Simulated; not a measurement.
# Cost against accuracy in the optics of Sr2GaSbO6, part 2 of 2

Aim: to see which settings the spectrum of Sr2GaSbO6 depends on, and what each costs.

DFT, PBE, plane-wave PAW, default files, scalar-relativistic, independent-particle optical response without local fields.

So far. Step 4 (Coarser mesh, 3×3×3): ε∞ hardly moves (4.665 to 4.666), the least direct gap stays at 0.745 eV, the onset stays at 1.58 eV and the main peak stays at 7.66 eV, in 33 % of the base run's time. Step 5 (Norm-conserving files): ε∞ goes from 4.66 to 4.69, the least direct gap goes from 0.745 to 0.732 eV, the onset goes from 1.58 to 1.57 eV and the main peak stays at 7.66 eV, at 2.6 times the base run's time.

## 7. Sum at the mesh points, shifted, 6×6×6

Without k·p interpolation the sum runs over the mesh points alone, as most programs do it; it is cheaper and noisier.

input.yaml reads:

```yaml
crystal:
  lattice:
    - [0.0, 3.988719, 3.988719]
    - [3.988719, 0.0, 3.988719]
    - [3.988719, 3.988719, 0.0]
  atoms:
    - { symbol: Sb, position: [0.5, 0.5, 0.5] }
    - { symbol: Sr, position: [0.75, 0.75, 0.75] }
    - { symbol: Sr, position: [0.25, 0.25, 0.25] }
    - { symbol: Ga, position: [0.0, 0.0, 0.0] }
    - { symbol: O, position: [0.250112, 0.749888, 0.749888] }
    - { symbol: O, position: [0.250112, 0.749888, 0.250112] }
    - { symbol: O, position: [0.749888, 0.250112, 0.250112] }
    - { symbol: O, position: [0.749888, 0.749888, 0.250112] }
    - { symbol: O, position: [0.250112, 0.250112, 0.749888] }
    - { symbol: O, position: [0.749888, 0.250112, 0.749888] }
kpoints:
  mp_grid: { grid: [5, 5, 5] }
scf:
  occupations: { method: fixed }
hamiltonian:
  xc: pbe
  pseudopotentials: { kind: paw }
output:
  optics:
    e_range: [0, 15]
    de: 0.05
    sigma: 0.1
    nscf_kmesh: { grid: [6, 6, 6], shift: [0.5, 0.5, 0.5] }
    kdotp_interpolation: "off"
    bands: { spectra_wanted_up_to: 15 }
```

Run with:

```
$ dft run input.yaml --threads 4 --pin off --max-ram 8192MiB --backend cpu --events-out ev --progress --plain --runs-dir out
```

Numbers of over 12 decimals in the logs are rounded to 6 here.

The program printed:

```text
[...]
Crystal: 10 atoms, lattice volume = 126.920 Å³
Basis set: ecut = 420 eV, 2445 PW (Γ)
Bands: 52, of which v1, the nominal top of the filled ones, is band 42 counted from 1 (41 counted from 0)
[...]
k-points: 10 of 125
[...]
SCF 1 converged in 10 iterations: F = -20767.377586 eV  dr2 = 2.75e-12
[...]
SCF converged after 10 iterations
Free energy (F): -20767.377586 eV
[...]
Fermi energy:    9.498756 eV
[...]
(head of the table of spectra)
# eps_inf(xx yy zz) = 4.663584 4.663584 4.663584
# eps_inf_bands = all
# eps_inf_summed_bands(xx yy zz) = 4.532284 4.532284 4.532284
# eps_inf_completed(xx yy zz) = 4.663584 4.663584 4.663584
# k_sum = mesh_points (output.optics.kdotp_interpolation: off)
# eps_inf_relative_error = 0.0062
# f_sum_n_eff(xx yy zz) = 45.507117 45.507117 45.507117 of n_electrons = 84.000000
# f_sum_n_eff_momentum_only(xx yy zz) = 44.838034 44.838034 44.838034
# n_bands = 89
# n_bands_set_by = photon_energy
# valid_up_to_ev = 24.433150
# evaluated_top_ev = 59.350000
# all_electron_strengths = true
# band_completion = completed
# lanczos_steps = 8
# wanted_up_to_ev = 15.000000
```

Elapsed: 39 s, on 4 threads of Arm Neoverse N1, shared host; peak memory 0.75 GiB; 2 min of CPU time.

Read-outs, printed or worked out from the files:

```
electronic dielectric constant ε∞, mean over x, y and z (by symmetry where fewer were run) : 4.664
least direct gap on the mesh                                                               : 1.018 eV
bands summed                                                                               : 89
spectra valid up to                                                                        : 24.43 eV
electrons in the f-sum                                                                     : 45.51
```

The sum runs over mesh points 0.23 Å⁻¹ apart with no interpolation, so peaks are partly noise of the mesh and static values carry its error.

The Im ε has structure finer than the step of the table below, so its rows give means over 0.5 eV, whole bins alone (the curve runs from 0 to 15 eV). Peaks (eV: height): base run 7.65: 6.84, 10.70: 3.40, 12.95: 3.42; sum at the mesh points, shifted, 6×6×6 1.80: 1.82, 2.35: 2.54, 6.10: 3.76, 7.70: 7.80, 10.75: 3.69, 11.45: 3.35, 12.95: 3.44.

The runs together. The Im ε by photon energy; means over each step:

| photon energy (eV) | base run | sum at the mesh points, shifted, 6×6×6 |
| --- | --- | --- |
| 1.0 | 2.8e-4 | 3.9e-4 |
| 1.5 | 0.209 | 0.147 |
| 2.0 | 0.863 | 0.698 |
| 2.5 | 0.966 | 1.27 |
| 3.0 | 0.977 | 0.764 |
| 3.5 | 0.989 | 1.30 |
| 4.0 | 1.03 | 0.749 |
| 4.5 | 1.18 | 1.32 |
| 5.0 | 1.08 | 0.980 |
| 5.5 | 1.06 | 1.15 |
| 6.0 | 2.70 | 2.77 |
| 6.5 | 3.05 | 3.04 |
| 7.0 | 3.91 | 3.94 |
| 7.5 | 6.05 | 6.06 |
| 8.0 | 5.74 | 5.61 |
| 8.5 | 4.97 | 5.03 |
| 9.0 | 5.14 | 5.05 |
| 9.5 | 4.20 | 4.26 |
| 10.0 | 2.98 | 2.96 |
| 10.5 | 2.82 | 2.86 |
| 11.0 | 2.57 | 2.50 |
| 11.5 | 2.77 | 2.88 |
| 12.0 | 1.90 | 1.84 |
| 12.5 | 2.26 | 2.29 |
| 13.0 | 3.10 | 3.08 |
| 13.5 | 2.53 | 2.59 |
| 14.0 | 1.79 | 1.70 |
| 14.5 | 1.40 | 1.39 |

ε∞ stays at 4.66 and the least direct gap goes from 0.745 to 1.02 eV, in 48 % of the base run's time.

## 8. Runs side by side

Missteps, static runs and runs along another axis are left out of this table.

Times are for 4 threads of Arm Neoverse N1, shared host. The runs compared:

| no. | run | least direct gap on the mesh (eV) | electronic dielectric constant ε∞, mean over x, y and z (by symmetry where fewer were run) | time | memory (GiB) |
| --- | --- | --- | --- | --- | --- |
| 1 | spectrum | 0.7454 | 4.665 | 82 s | 1.2 |
| 2 | bands of the ground state alone | 0.7454 | 4.213 | 43 s | 1.1 |
| 3 | coarser mesh, 3×3×3 | 0.7454 | 4.666 | 27 s | 0.89 |
| 4 | norm-conserving files | 0.7323 | 4.692 | 3.6 min | 2.0 |
| 5 | sum at the mesh points, shifted, 6×6×6 (k not converged) | 1.018 | 4.664 | 39 s | 0.75 |

## 9. Summary of results

| Item | Value |
| --- | --- |
| electronic dielectric constant ε∞, mean over x, y and z (by symmetry where fewer were run) (independent particles) | 4.66 |
| absorption onset, first axis (α over 10⁴ cm⁻¹, or the direct gap if that lies higher) | 1.58 eV |
| main peak of Im epsilon, first axis | 7.66 eV |
| photocurrent from vertical transitions in a film 500 nm thick on a perfect mirror (two passes), AM1.5G, no front reflection, all carriers collected | 26.5 mA/cm² |

What this shows: ε∞, missteps apart, moves most in “bands of the ground state alone, against the summed bands alone” (-7 %). It changes by under 1 % in “norm-conserving files”, “coarser mesh, 3×3×3” and “sum at the mesh points, shifted, 6×6×6”. The absorption coefficient passes 10⁴ cm⁻¹ only at 1.58 eV, 0.84 eV above the least direct gap: the lowest transitions are weak or forbidden for this polarisation, or few states take part. Across the runs of step 8 the least direct gap on the mesh runs from 0.732 eV (norm-conserving files) to 1.02 eV (sum at the mesh points, shifted, 6×6×6 (k not converged)), while the wall time spans a factor of 8.0. Excitons and phonon-assisted transitions are missing, and so are local fields; PBE gaps are as a rule too small, which pulls the onset down and ε∞ up. In the base run ε includes the program's bounded estimate of what the bands above those summed add. Spin-orbit coupling is left out although heavy atoms are present.

[Logs are printed without paths, hosts, clocks, repeated set-up lines and the standing remarks that a program may print on its own settings, such as how far it seeks lower states.]

[Hosts, paths, dates, database ids (printed as entryN), source tags and the programs' standing remarks are cut or masked in the printed files.]
